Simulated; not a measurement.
## CrBr2: the spin model worked by hand

The couplings of CrBr2 come from one DFT run. What ordering temperature do they give in mean field, and can the program's values be reproduced by hand?

Program: an electronic-structure code. Level of theory: PBE with U = 3.5 eV on Cr d; plane-wave spin-polarised DFT, collinear, PAW, exchange couplings from one run's states; PAW set soft_1. Results are calculated unless marked as measured.

## (1) Set-up

Symmetry: C2/m, No. 12, monoclinic system. The conventional cell has a = 7.489 Å, b = 3.662 Å, c = 6.507 Å, α = 90.00°, β = 96.41°, γ = 90.00°. Cr has 6 Br at 2.55 to 3.20 Å nearest. Nearest to Br lie 3 Cr at 2.55 to 3.20 Å. Farther neighbours and most contacts between anions are not listed.

## (2) Given

Input file input.yaml:

```yaml
crystal:
  lattice:
    - [7.489338, -3.66211, 0.0]
    - [7.489338, 0.0, 0.0]
    - [-0.726847, 0.0, 6.465946]
  atoms:
    - { symbol: Cr, position: [0.0, 0.0, 0.0], spin: 3.6 }
    - { symbol: Cr, position: [0.5, 0.0, 0.0], spin: -3.6 }
    - { symbol: Br, position: [0.0, 0.645774, 0.233228] }
    - { symbol: Br, position: [0.5, 0.645774, 0.233228] }
    - { symbol: Br, position: [0.0, 0.354226, 0.766772] }
    - { symbol: Br, position: [0.5, 0.354226, 0.766772] }
magnetization:
  spin_polarized: true
kpoints:
  mp_grid: { grid: [4, 8, 4] }
  band_path:
    path:
      - [0.0, 0.0, 0.0]
      - [0.5, 0.0, 0.0]
      - [1.0, 0.5, 0.0]
      - [0.5, 0.5, 0.0]
      - [0.0, 0.0, 0.0]
      - [0.5, 0.5, -0.5]
      - [1.0, 0.5, -0.5]
    npoints: 11
hamiltonian:
  xc: pbe
  hubbard:
    sites: [{ species: Cr, l: d, u_eff: 3.5, starting_ns: occupation_matrices }]
    projectors: ortho-atomic
  pseudopotentials: { kind: paw, paw: { folder: soft_1 } }
scf:
  occupations: { method: fermi_dirac, width: 0.05 }
  lower_state_search: "off"
output:
  write_bands: true
  eigenstates:
    nscf_kmesh: { grid: [5, 10, 6] }
    top_band: c56
    exchange_couplings: { magnetic: [{ species: Cr }] }
checkpoint:
  read: ground.run
```

On the command line:

```console
> dft run input.yaml --threads 4 --pin off --max-ram 8192MiB --backend cpu --events-out ev --progress --plain --runs-dir out
```

Numbers of over 12 decimals in the logs are rounded to 6 here.

The program printed:

```text
[...]
k-point 0 ↑: bands = [... 24 lower, 2.3655, 2.4481, 2.7479, 3.1912, 5.8289, 7.2361, 7.4969, 8.0057, ... 6 higher]
  k-point 1 ↑: bands = [... 24 lower, 2.3175, 2.3460, 2.8188, 3.2111, 5.8199, 7.4711, 7.7034, 7.9972, ... 6 higher]
  k-point 2 ↑: bands = [... 24 lower, 2.2861, 2.3145, 2.8686, 3.2208, 5.8095, 7.4662, 7.9919, 8.0906, ... 6 higher]
  k-point 67 ↓: bands = [... 24 lower, 2.1323, 2.2093, 2.7086, 3.1317, 5.8121, 7.4567, 7.9823, 8.4161, ... 6 higher]
Occupation matrices written to <dir>
[key lines of the parts left out:]
SCF converged after 16 iterations
Magnetization: 0.0000 μB (28.0000 up, 28.0000 down)
Free energy (F): -17889.992848 eV
Fermi energy:    4.322632 eV
```

Wall time 40 min (4 threads of Arm Neoverse N1, shared host); peak memory 3.5 GiB.

This run about the antiferromagnetic state, at constrained moments, gave the couplings below. The convention is E = −Σ J_ij e_i·e_j over ordered pairs of unit vectors, so every pair counts twice and J > 0 favours parallel moments. The Cr atoms that carry the moments see the same couplings, so one of them stands for all; s is +1 for neighbours whose moment is parallel in this state and −1 for opposed ones.

| distance (Å) | neighbours z | s | J (meV) |
| --- | --- | --- | --- |
| 3.66 | 2 | +1 | 0.462 |
| 4.17 | 4 | -1 | -0.844 |
| 6.51 | 2 | +1 | 0.00022 |
| 6.65 | 4 | -1 | -0.00532 |
| 7.32 | 2 | +1 | -0.34 |
| 7.37 | 4 | -1 | 0.0173 |
| 7.47 | 4 | +1 | 0.00692 |
| 7.49 | 2 | +1 | -0.00952 |
| 8.07 | 4 | -1 | -0.00215 |
| 8.34 | 4 | +1 | 0.0346 |

Shells beyond 8.34 Å are left out: from this cut on the running sum stays, over the next shells, within 2.5 % of the sum out to 11.6 Å, so closeness to the program's value is partly built in; the exercise shows the formula.

## (3) Mean-field temperature

Replace the neighbours of one spin by their thermal mean, ⟨e_j⟩ = s_j m ẑ. Since each pair enters the energy twice, the spin feels E = −h e_z with h = 2 J₀ m and J₀ = Σ z s J. A classical unit vector in this field has m = L(h/k_BT), and the Langevin function starts as L(x) ≈ x/3. A solution with m ≠ 0 first appears where 2 J₀/(3 k_BT) = 1.

| distance (Å) | z × s × J | term (meV) | running J₀ (meV) | 2 J₀/3k_B (K) |
| --- | --- | --- | --- | --- |
| 3.66 | 2 × (+1) × (0.462) | 0.924 | 0.924 | 7.15 |
| 4.17 | 4 × (-1) × (-0.844) | 3.38 | 4.3 | 33.3 |
| 6.51 | 2 × (+1) × (0.00022) | 4.4e-4 | 4.30 | 33.3 |
| 6.65 | 4 × (-1) × (-0.00532) | 0.0213 | 4.32 | 33.4 |
| 7.32 | 2 × (+1) × (-0.34) | -0.68 | 3.64 | 28.2 |
| 7.37 | 4 × (-1) × (0.0173) | -0.0692 | 3.57 | 27.6 |
| 7.47 | 4 × (+1) × (0.00692) | 0.0277 | 3.60 | 27.9 |
| 7.49 | 2 × (+1) × (-0.00952) | -0.0190 | 3.58 | 27.7 |
| 8.07 | 4 × (-1) × (-0.00215) | 0.0086 | 3.59 | 27.8 |
| 8.34 | 4 × (+1) × (0.0346) | 0.138 | 3.73 | 28.8 |

With k_B = 0.08617 meV/K: T = 2 × 3.728 / (3 × 0.08617) = 28.8 K. The program, summing all shells, gives 29.2 K.

## (4) Energies of other orders

The energy of a collinear order is −Σ z s J a spin, with the signs s of that order. Summed by program over every pair out to 11.6 Å, against the free energies of self-consistent runs at a smearing of 0.05 eV (meV a magnetic atom, above «antiferro q=(1/2,1/2,0) +−»; q in fractions of the reciprocal vectors of the smallest cell):

| typed order | from the couplings | self-consistent | largest moment (μB) |
| --- | --- | --- | --- |
| antiferro q=(0,1/2,0) +− | 5.21 | 3.63 | 3.58 |
| ferro + | 6.81 | 5.55 | 3.59 |

## (5) Summary of results

```
J₀ from the table                     : 3.73 meV
mean-field temperature by hand        : 28.8 K
mean-field temperature of the program : 29.2 K
```

The table gives J₀ = 3.73 meV and a mean-field temperature of 28.8 K, 1.1 % from the program's value. Summed by distance, the neighbours at 4.17 Å support the order most, with 3.38 meV. The negative terms, 3 of 10, work against the order and lower J₀ by 0.768 meV together. The couplings miss the energies of the other orders by up to 44 %; leaving out the last 1 Å of pairs moves the sums by up to 0.0466 meV. Mean field leaves out fluctuations and overshoots; the program gave no Tyablikov temperature for this state. The measured 17 K (Neel temperature; “Helimagnetism in CrBr2 and CrIBr” (2024, arxiv:2406.02538)) is not set against the computed temperatures: the state computed is of another kind than the measured one, or its couplings lead away from it.

What this leaves open: This exercise is set only for crystals whose listed pairs give the program's mean-field value within 4 %, so that agreement is no test of the method. Temperatures are for classical spins of fixed length. Leaving out the upper third of the empty bands moves the rigid couplings of this run by 18 % of the largest, so the sums are far from converged. The cell is a computed entry of a database, at its computed volume; whether it is the phase that this substance takes at low temperature was not checked, so the results belong to this structure alone. Left out of this account: 1 Monte Carlo run that failed a check (kept pairs that miss the full mean field or do not join the spins in all directions, a cold end out of equilibrium, or a doubtful anisotropy). The program's own search for lower states was off in the run that this rests on.

[Logs and program files are shortened in this print: banners, set-up blocks, solver, clock and traceback lines can be left out without a mark of their own.]

[Logs are printed without paths, hosts, clocks, repeated set-up lines and the standing remarks that a program may print on its own settings, such as how far it seeks lower states.]

[Hosts, paths, dates, database ids (printed as entryN), source tags and the programs' standing remarks are cut or masked in the printed files.]

[Where a cell is said to come from a database of computed structures, the database is the Materials Project.]
